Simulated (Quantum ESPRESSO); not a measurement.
# SrO (Fm-3m): converging a phonon run, part 6 of 7

Which settings are enough for the phonons of SrO (Fm-3m)?

Quantum ESPRESSO 7.5; DFT LDA, scalar-relativistic, plane waves, GBRV ultrasoft pseudopotentials.

So far. Step 28 (The series together: k divisions): The modes lie up to 300.5 cm⁻¹ from the reference run of the series, and 0.01 cm⁻¹ in the run next to it. Step 39 (The series together: ecutrho/ecutwfc): The modes lie up to 0.3 cm⁻¹ from the reference run of the series, and 0.08 cm⁻¹ in the run next to it. The relaxed cell has a = 5.066 Å (conventional setting).

The database entry behind the starting cell differs from later determinations by our own check (about 0.5 % short), so it need not match the best structure at ambient conditions.

### 45. Response at one wavevector, conv_thr 1e-08 Ry

It starts from a fresh copy of the ground state of step 44.

ph.in reads:

```
phonons
&inputph
   prefix = 'x'
   outdir = './tmp'
   fildyn = 's.dyn'
   tr2_ph = 1.0d-18
/
-1.000000000428 0.000000000000 0.000000000000
```

On the command line:

```
OMP_NUM_THREADS=1 mpirun -n 4 ph.x -nk 4 -in ph.in > ph.out
```

The log of the run:

```text
[banners, grids, parts of the stress and lines that vanish by symmetry left out]
[banner, memory and clock lines left out]
Program PHONON v.7.5

[...]
Exchange-correlation= PZ
                           (   1   1   0   0   0   0   0)
[...]
kinetic-energy cutoff     =      45.0000  Ry
     charge density cutoff     =     270.0000  Ry
     Exchange-correlation= PZ
                           (   1   1   0   0   0   0   0)
[...]
48 Sym. Ops., with inversion, found
[...]
number of k points=   118
[...]
End of band structure calculation
[...]
highest occupied, lowest unoccupied level (ev):     8.1431   11.2712
[...]
kinetic-energy cut-off    =      45.0000  Ry
     charge density cut-off    =     270.0000  Ry
     convergence threshold     =      1.0E-18
[...]
Exchange-correlation= PZ
                           (   1   1   0   0   0   0   0)
[...]
End of self-consistent calculation
     Convergence has been achieved
     Representation #   2 mode #   2
[...]
End of self-consistent calculation
     Convergence has been achieved
     Representation #   3 modes #   3   4
[...]
End of self-consistent calculation
     Convergence has been achieved
     Representation #   4 modes #   5   6
[...]
End of self-consistent calculation
     Convergence has been achieved
[...]
q = (   -1.000000000   0.000000000   0.000000000 )
[...]
freq (    1) =       3.787638 [THz] =     126.342004 [cm-1]
     freq (    2) =       3.787638 [THz] =     126.342004 [cm-1]
     freq (    3) =       5.941377 [THz] =     198.182997 [cm-1]
     freq (    4) =       7.410354 [THz] =     247.182818 [cm-1]
     freq (    5) =       7.410354 [THz] =     247.182818 [cm-1]
     freq (    6) =       9.423550 [THz] =     314.335805 [cm-1]
[...]
Mode symmetry, D_4h(4/mmm) point group:
     freq (   1-   2) =        126.3  [cm-1]   --> E_u  X_5' M_5'
     freq (   3-   3) =        198.2  [cm-1]   --> A_2u X_4' M_4'
     freq (   4-   5) =        247.2  [cm-1]   --> E_u  X_5' M_5'
     freq (   6-   6) =        314.3  [cm-1]   --> A_2u X_4' M_4'
```

Wall time 42 s (4 MPI ranks of Arm Neoverse V2, shared host); 2.8 min of CPU time.

### 46. Self-consistent run for the response, conv_thr 1e-10 Ry

scf.in reads:

```
&control
   calculation = 'scf'
   prefix = 'x'
   outdir = './tmp'
   pseudo_dir = './pseudo'
   tprnfor = .true.
   tstress = .true.
/
&system
   ibrav = 2
   celldm(1) = 9.57258288
   nat = 2
   ntyp = 2
   ecutwfc = 45.0
   ecutrho = 270.0
   occupations = 'fixed'
   nbnd = 10
/
&electrons
   conv_thr = 1.0d-10
   mixing_beta = 0.7
   electron_maxstep = 100
/
ATOMIC_SPECIES
 Sr     87.6200  Sr.upf
 O      15.9990  O.upf
ATOMIC_POSITIONS crystal
 Sr     0.500000000   0.500000000   0.500000000
 O      0.000000000   0.000000000   0.000000000
K_POINTS automatic
 8 8 8 0 0 0
```

On the command line:

```
OMP_NUM_THREADS=1 mpirun -n 4 pw.x -nk 4 -in scf.in > scf.out
```

The log of the run:

```text
[banners, grids, parts of the stress and lines that vanish by symmetry left out]
[banner, memory and clock lines left out]
Program PWSCF v.7.5

[...]
kinetic-energy cutoff     =      45.0000  Ry
     charge density cutoff     =     270.0000  Ry
     scf convergence threshold =      1.0E-10
[...]
Exchange-correlation= SLA  PZ   NOGX NOGC
                           (   1   1   0   0   0   0   0)
[...]
48 Sym. Ops., with inversion, found
[...]
number of k points=    29
[...]
End of self-consistent calculation
[...]
highest occupied, lowest unoccupied level (ev):     8.1424   11.2713
!    total energy              =    -102.77510117 Ry
[...]
convergence has been achieved in  19 iterations
[...]
atom    1 type  1   force =     0.00000000    0.00000000    0.00000000
     atom    2 type  2   force =    -0.00000000   -0.00000000   -0.00000000
     Total force =     0.000000     Total SCF correction =     0.000000
[...]
total   stress  (Ry/bohr**3)                   (kbar)     P=        0.21
[...]
XML data file, charge density, pseudopotentials, collected wavefunctions
```

Run time: 3.8 s. Hardware: 4 MPI ranks; 15 s of CPU time.

### 47. Response at one wavevector, conv_thr 1e-10 Ry

It starts from a fresh copy of the ground state of step 46.

ph.in is that of step 45.

On the command line:

```
OMP_NUM_THREADS=1 mpirun -n 4 ph.x -nk 4 -in ph.in > ph.out
```

The log of the run:

```text
[banners, grids, parts of the stress and lines that vanish by symmetry left out]
[banner, memory and clock lines left out]
Program PHONON v.7.5

[...]
Exchange-correlation= PZ
                           (   1   1   0   0   0   0   0)
[...]
kinetic-energy cutoff     =      45.0000  Ry
     charge density cutoff     =     270.0000  Ry
     Exchange-correlation= PZ
                           (   1   1   0   0   0   0   0)
[...]
48 Sym. Ops., with inversion, found
[...]
number of k points=   118
[...]
End of band structure calculation
[...]
highest occupied, lowest unoccupied level (ev):     8.1425   11.2713
[...]
kinetic-energy cut-off    =      45.0000  Ry
     charge density cut-off    =     270.0000  Ry
     convergence threshold     =      1.0E-18
[...]
Exchange-correlation= PZ
                           (   1   1   0   0   0   0   0)
[...]
End of self-consistent calculation
     Convergence has been achieved
     Representation #   2 mode #   2
[...]
End of self-consistent calculation
     Convergence has been achieved
     Representation #   3 modes #   3   4
[...]
End of self-consistent calculation
     Convergence has been achieved
     Representation #   4 modes #   5   6
[...]
End of self-consistent calculation
     Convergence has been achieved
[...]
q = (   -1.000000000   0.000000000   0.000000000 )
[...]
freq (    1) =       3.778930 [THz] =     126.051552 [cm-1]
     freq (    2) =       3.778930 [THz] =     126.051552 [cm-1]
     freq (    3) =       5.941147 [THz] =     198.175336 [cm-1]
     freq (    4) =       7.335655 [THz] =     244.691099 [cm-1]
     freq (    5) =       7.335655 [THz] =     244.691099 [cm-1]
     freq (    6) =       9.361458 [THz] =     312.264619 [cm-1]
[...]
Mode symmetry, D_4h(4/mmm) point group:
     freq (   1-   2) =        126.1  [cm-1]   --> E_u  X_5' M_5'
     freq (   3-   3) =        198.2  [cm-1]   --> A_2u X_4' M_4'
     freq (   4-   5) =        244.7  [cm-1]   --> E_u  X_5' M_5'
     freq (   6-   6) =        312.3  [cm-1]   --> A_2u X_4' M_4'
```

The job ended after 41 s (4 MPI ranks; 2.7 min of CPU time).

The highest mode lies at 312.3 cm⁻¹, -2.1 from the run before, and the lowest at 126.0 cm⁻¹; 33 response iterations.

### 48. Self-consistent run for the response, conv_thr 1e-12 Ry

Edit scf.in of step 46 so:

```diff
@@ -19,3 +19,3 @@
 &electrons
-   conv_thr = 1.0d-10
+   conv_thr = 1.0d-12
    mixing_beta = 0.7
```

On the command line:

```
OMP_NUM_THREADS=1 mpirun -n 4 pw.x -nk 4 -in scf.in > scf.out
```

The log of the run:

```text
[banners, grids, parts of the stress and lines that vanish by symmetry left out]
[banner, memory and clock lines left out]
Program PWSCF v.7.5

[...]
kinetic-energy cutoff     =      45.0000  Ry
     charge density cutoff     =     270.0000  Ry
     scf convergence threshold =      1.0E-12
[...]
Exchange-correlation= SLA  PZ   NOGX NOGC
                           (   1   1   0   0   0   0   0)
[...]
48 Sym. Ops., with inversion, found
[...]
number of k points=    29
[...]
End of self-consistent calculation
[...]
highest occupied, lowest unoccupied level (ev):     8.1424   11.2713
!    total energy              =    -102.77510117 Ry
[...]
convergence has been achieved in  25 iterations
[...]
atom    1 type  1   force =     0.00000000    0.00000000   -0.00000000
     atom    2 type  2   force =     0.00000000    0.00000000    0.00000000
     Total force =     0.000000     Total SCF correction =     0.000000
[...]
total   stress  (Ry/bohr**3)                   (kbar)     P=        0.19
[...]
XML data file, charge density, pseudopotentials, collected wavefunctions
```

Run time: 4.7 s. Hardware: 4 MPI ranks.

### 49. Response at one wavevector, conv_thr 1e-12 Ry

It starts from a fresh copy of the ground state of step 48.

ph.in is that of step 47.

On the command line:

```
OMP_NUM_THREADS=1 mpirun -n 4 ph.x -nk 4 -in ph.in > ph.out
```

The log of the run:

```text
[banners, grids, parts of the stress and lines that vanish by symmetry left out]
[banner, memory and clock lines left out]
Program PHONON v.7.5

[...]
Exchange-correlation= PZ
                           (   1   1   0   0   0   0   0)
[...]
kinetic-energy cutoff     =      45.0000  Ry
     charge density cutoff     =     270.0000  Ry
     Exchange-correlation= PZ
                           (   1   1   0   0   0   0   0)
[...]
48 Sym. Ops., with inversion, found
[...]
number of k points=   118
[...]
End of band structure calculation
[...]
highest occupied, lowest unoccupied level (ev):     8.1424   11.2713
[...]
kinetic-energy cut-off    =      45.0000  Ry
     charge density cut-off    =     270.0000  Ry
     convergence threshold     =      1.0E-18
[...]
Exchange-correlation= PZ
                           (   1   1   0   0   0   0   0)
[...]
End of self-consistent calculation
     Convergence has been achieved
     Representation #   2 mode #   2
[...]
End of self-consistent calculation
     Convergence has been achieved
     Representation #   3 modes #   3   4
[...]
End of self-consistent calculation
     Convergence has been achieved
     Representation #   4 modes #   5   6
[...]
End of self-consistent calculation
     Convergence has been achieved
[...]
q = (   -1.000000000   0.000000000   0.000000000 )
[...]
freq (    1) =       3.777489 [THz] =     126.003465 [cm-1]
     freq (    2) =       3.777489 [THz] =     126.003465 [cm-1]
     freq (    3) =       5.941103 [THz] =     198.173861 [cm-1]
     freq (    4) =       7.323754 [THz] =     244.294136 [cm-1]
     freq (    5) =       7.323754 [THz] =     244.294136 [cm-1]
     freq (    6) =       9.351569 [THz] =     311.934774 [cm-1]
[...]
Mode symmetry, D_4h(4/mmm) point group:
     freq (   1-   2) =        126.0  [cm-1]   --> E_u  X_5' M_5'
     freq (   3-   3) =        198.2  [cm-1]   --> A_2u X_4' M_4'
     freq (   4-   5) =        244.3  [cm-1]   --> E_u  X_5' M_5'
     freq (   6-   6) =        311.9  [cm-1]   --> A_2u X_4' M_4'
```

Elapsed: 42 s, on 4 MPI ranks; 2.8 min of CPU time.

The highest mode lies at 311.9 cm⁻¹, -0.3 from the run before, and the lowest at 126.0 cm⁻¹; 33 response iterations.

### 50. The series together: conv_thr

No sum rule. Series, by row:

| conv_thr (Ry) | mode 1 (cm⁻¹) | mode 2 (cm⁻¹) | mode 3 (cm⁻¹) | mode 4 (cm⁻¹) | mode 5 (cm⁻¹) | mode 6 (cm⁻¹) | pressure (GPa) | CPU time (s) |
| --- | --- | --- | --- | --- | --- | --- | --- | --- |
| 1.00e-4 | -137 | -137 | 146.3 | 152.5 | 152.5 | 209.7 | -0.76 | 177.1 |
| 1.00e-6 | 126.7 | 126.7 | 198.2 | 251.1 | 251.1 | 317.6 | 0.05 | 175.7 |
| 1.00e-8 | 126.3 | 126.3 | 198.2 | 247.2 | 247.2 | 314.3 | 0.03 | 179.2 |
| 1.00e-10 | 126 | 126 | 198.2 | 244.7 | 244.7 | 312.3 | 0.02 | 179.5 |
| 1.00e-12 | 126 | 126 | 198.2 | 244.3 | 244.3 | 311.9 | 0.02 | 185.4 |

Shifts of the modes along the series. Frequency less that of the tightest run against log10 conv_thr:

| log10 conv_thr | mode 1 (cm⁻¹) | mode 3 (cm⁻¹) | mode 4 (cm⁻¹) | mode 6 (cm⁻¹) |
| --- | --- | --- | --- | --- |
| -12.00 | 0 | 0 | 0 | 0 |
| -10.00 | 0.05 | 0.01 | 0.4 | 0.33 |
| -8.00 | 0.34 | 0.01 | 2.89 | 2.41 |
| -6.00 | 0.72 | 0 | 6.76 | 5.62 |
| -4.00 | -263 | -51.8 | -91.8 | -102 |

The modes lie up to 263.0 cm⁻¹ from the reference run of the series, and 0.40 cm⁻¹ in the run next to it.

### 51. Response at one wavevector, tr2_ph 1e-08

tr2_ph bounds the squared change of the induced potential; errors in the frequencies go with its root.

It starts from a fresh copy of the ground state of step 48.

Edit ph.in of step 49 so:

```diff
@@ -5,3 +5,3 @@
    fildyn = 's.dyn'
-   tr2_ph = 1.0d-18
+   tr2_ph = 1.0d-08
 /
```

The log of the run:

```text
[banners, grids, parts of the stress and lines that vanish by symmetry left out]
[banner, memory and clock lines left out]
Program PHONON v.7.5

[...]
Exchange-correlation= PZ
                           (   1   1   0   0   0   0   0)
[...]
kinetic-energy cutoff     =      45.0000  Ry
     charge density cutoff     =     270.0000  Ry
     Exchange-correlation= PZ
                           (   1   1   0   0   0   0   0)
[...]
48 Sym. Ops., with inversion, found
[...]
number of k points=   118
[...]
End of band structure calculation
[...]
highest occupied, lowest unoccupied level (ev):     8.1424   11.2713
[...]
kinetic-energy cut-off    =      45.0000  Ry
     charge density cut-off    =     270.0000  Ry
     convergence threshold     =      1.0E-08
[...]
Exchange-correlation= PZ
                           (   1   1   0   0   0   0   0)
[...]
End of self-consistent calculation
     Convergence has been achieved
     Representation #   2 mode #   2
[...]
End of self-consistent calculation
     Convergence has been achieved
     Representation #   3 modes #   3   4
[...]
End of self-consistent calculation
     Convergence has been achieved
     Representation #   4 modes #   5   6
[...]
End of self-consistent calculation
     Convergence has been achieved
[...]
q = (   -1.000000000   0.000000000   0.000000000 )
[...]
freq (    1) =     -11.049995 [THz] =    -368.588146 [cm-1]
     freq (    2) =     -11.049995 [THz] =    -368.588146 [cm-1]
     freq (    3) =      -8.454554 [THz] =    -282.013557 [cm-1]
     freq (    4) =       3.316126 [THz] =     110.614046 [cm-1]
     freq (    5) =       3.316126 [THz] =     110.614046 [cm-1]
     freq (    6) =      10.401872 [THz] =     346.969104 [cm-1]
[...]
Mode symmetry, D_4h(4/mmm) point group:
     freq (   1-   2) =       -368.6  [cm-1]   --> E_u  X_5' M_5'
     freq (   3-   3) =       -282.0  [cm-1]   --> A_2u X_4' M_4'
     freq (   4-   5) =        110.6  [cm-1]   --> E_u  X_5' M_5'
     freq (   6-   6) =        347.0  [cm-1]   --> A_2u X_4' M_4'
```

Run time: 18 s. Hardware: 4 MPI ranks; 70 s of CPU time.

### 52. Response at one wavevector, tr2_ph 1e-10

It starts from a fresh copy of the ground state of step 48.

Edit ph.in of step 51 so:

```diff
@@ -5,3 +5,3 @@
    fildyn = 's.dyn'
-   tr2_ph = 1.0d-08
+   tr2_ph = 1.0d-10
 /
```

The log of the run:

```text
[banners, grids, parts of the stress and lines that vanish by symmetry left out]
[banner, memory and clock lines left out]
Program PHONON v.7.5

[...]
Exchange-correlation= PZ
                           (   1   1   0   0   0   0   0)
[...]
kinetic-energy cutoff     =      45.0000  Ry
     charge density cutoff     =     270.0000  Ry
     Exchange-correlation= PZ
                           (   1   1   0   0   0   0   0)
[...]
48 Sym. Ops., with inversion, found
[...]
number of k points=   118
[...]
End of band structure calculation
[...]
highest occupied, lowest unoccupied level (ev):     8.1424   11.2713
[...]
kinetic-energy cut-off    =      45.0000  Ry
     charge density cut-off    =     270.0000  Ry
     convergence threshold     =      1.0E-10
[...]
Exchange-correlation= PZ
                           (   1   1   0   0   0   0   0)
[...]
End of self-consistent calculation
     Convergence has been achieved
     Representation #   2 mode #   2
[...]
End of self-consistent calculation
     Convergence has been achieved
     Representation #   3 modes #   3   4
[...]
End of self-consistent calculation
     Convergence has been achieved
     Representation #   4 modes #   5   6
[...]
End of self-consistent calculation
     Convergence has been achieved
[...]
q = (   -1.000000000   0.000000000   0.000000000 )
[...]
freq (    1) =       3.137999 [THz] =     104.672380 [cm-1]
     freq (    2) =       3.137999 [THz] =     104.672380 [cm-1]
     freq (    3) =       6.028309 [THz] =     201.082755 [cm-1]
     freq (    4) =       7.585544 [THz] =     253.026508 [cm-1]
     freq (    5) =       7.585544 [THz] =     253.026508 [cm-1]
     freq (    6) =       9.303365 [THz] =     310.326839 [cm-1]
[...]
Mode symmetry, D_4h(4/mmm) point group:
     freq (   1-   2) =        104.7  [cm-1]   --> E_u  X_5' M_5'
     freq (   3-   3) =        201.1  [cm-1]   --> A_2u X_4' M_4'
     freq (   4-   5) =        253.0  [cm-1]   --> E_u  X_5' M_5'
     freq (   6-   6) =        310.3  [cm-1]   --> A_2u X_4' M_4'
```

It took 23 s on 4 MPI ranks; 92 s of CPU time.

### 53. Response at one wavevector, tr2_ph 1e-12

It starts from a fresh copy of the ground state of step 48.

Edit ph.in of step 52 so:

```diff
@@ -5,3 +5,3 @@
    fildyn = 's.dyn'
-   tr2_ph = 1.0d-10
+   tr2_ph = 1.0d-12
 /
```

The log of the run:

```text
[banners, grids, parts of the stress and lines that vanish by symmetry left out]
[banner, memory and clock lines left out]
Program PHONON v.7.5

[...]
Exchange-correlation= PZ
                           (   1   1   0   0   0   0   0)
[...]
kinetic-energy cutoff     =      45.0000  Ry
     charge density cutoff     =     270.0000  Ry
     Exchange-correlation= PZ
                           (   1   1   0   0   0   0   0)
[...]
48 Sym. Ops., with inversion, found
[...]
number of k points=   118
[...]
End of band structure calculation
[...]
highest occupied, lowest unoccupied level (ev):     8.1424   11.2713
[...]
kinetic-energy cut-off    =      45.0000  Ry
     charge density cut-off    =     270.0000  Ry
     convergence threshold     =      1.0E-12
[...]
Exchange-correlation= PZ
                           (   1   1   0   0   0   0   0)
[...]
End of self-consistent calculation
     Convergence has been achieved
     Representation #   2 mode #   2
[...]
End of self-consistent calculation
     Convergence has been achieved
     Representation #   3 modes #   3   4
[...]
End of self-consistent calculation
     Convergence has been achieved
     Representation #   4 modes #   5   6
[...]
End of self-consistent calculation
     Convergence has been achieved
[...]
q = (   -1.000000000   0.000000000   0.000000000 )
[...]
freq (    1) =       3.799522 [THz] =     126.738426 [cm-1]
     freq (    2) =       3.799522 [THz] =     126.738426 [cm-1]
     freq (    3) =       5.944783 [THz] =     198.296620 [cm-1]
     freq (    4) =       7.302010 [THz] =     243.568835 [cm-1]
     freq (    5) =       7.302010 [THz] =     243.568835 [cm-1]
     freq (    6) =       9.310121 [THz] =     310.552208 [cm-1]
[...]
Mode symmetry, D_4h(4/mmm) point group:
     freq (   1-   2) =        126.7  [cm-1]   --> E_u  X_5' M_5'
     freq (   3-   3) =        198.3  [cm-1]   --> A_2u X_4' M_4'
     freq (   4-   5) =        243.6  [cm-1]   --> E_u  X_5' M_5'
     freq (   6-   6) =        310.6  [cm-1]   --> A_2u X_4' M_4'
```

Elapsed: 27 s, on 4 MPI ranks; 1.8 min of CPU time.

### 54. Response at one wavevector, tr2_ph 1e-14

It starts from a fresh copy of the ground state of step 48.

Edit ph.in of step 53 so:

```diff
@@ -5,3 +5,3 @@
    fildyn = 's.dyn'
-   tr2_ph = 1.0d-12
+   tr2_ph = 1.0d-14
 /
```

The log of the run:

```text
[banners, grids, parts of the stress and lines that vanish by symmetry left out]
[banner, memory and clock lines left out]
Program PHONON v.7.5

[...]
Exchange-correlation= PZ
                           (   1   1   0   0   0   0   0)
[...]
kinetic-energy cutoff     =      45.0000  Ry
     charge density cutoff     =     270.0000  Ry
     Exchange-correlation= PZ
                           (   1   1   0   0   0   0   0)
[...]
48 Sym. Ops., with inversion, found
[...]
number of k points=   118
[...]
End of band structure calculation
[...]
highest occupied, lowest unoccupied level (ev):     8.1424   11.2713
[...]
kinetic-energy cut-off    =      45.0000  Ry
     charge density cut-off    =     270.0000  Ry
     convergence threshold     =      1.0E-14
[...]
Exchange-correlation= PZ
                           (   1   1   0   0   0   0   0)
[...]
End of self-consistent calculation
     Convergence has been achieved
     Representation #   2 mode #   2
[...]
End of self-consistent calculation
     Convergence has been achieved
     Representation #   3 modes #   3   4
[...]
End of self-consistent calculation
     Convergence has been achieved
     Representation #   4 modes #   5   6
[...]
End of self-consistent calculation
     Convergence has been achieved
[...]
q = (   -1.000000000   0.000000000   0.000000000 )
[...]
freq (    1) =       3.777097 [THz] =     125.990392 [cm-1]
     freq (    2) =       3.777097 [THz] =     125.990392 [cm-1]
     freq (    3) =       5.940332 [THz] =     198.148139 [cm-1]
     freq (    4) =       7.322884 [THz] =     244.265122 [cm-1]
     freq (    5) =       7.322884 [THz] =     244.265122 [cm-1]
     freq (    6) =       9.348819 [THz] =     311.843026 [cm-1]
[...]
Mode symmetry, D_4h(4/mmm) point group:
     freq (   1-   2) =        126.0  [cm-1]   --> E_u  X_5' M_5'
     freq (   3-   3) =        198.1  [cm-1]   --> A_2u X_4' M_4'
     freq (   4-   5) =        244.3  [cm-1]   --> E_u  X_5' M_5'
     freq (   6-   6) =        311.8  [cm-1]   --> A_2u X_4' M_4'
```

It took 32 s on 4 MPI ranks.

(Continued in part 7 of 7.)

[Host names and launcher messages were left out of these logs when they were recorded.]

[Logs are printed without paths, hosts, clocks, repeated set-up lines and the standing remarks that a program may print on its own settings, such as how far it seeks lower states.]

[Hosts, paths, dates, database ids (printed as entryN), source tags and the programs' standing remarks are cut or masked in the printed files.]
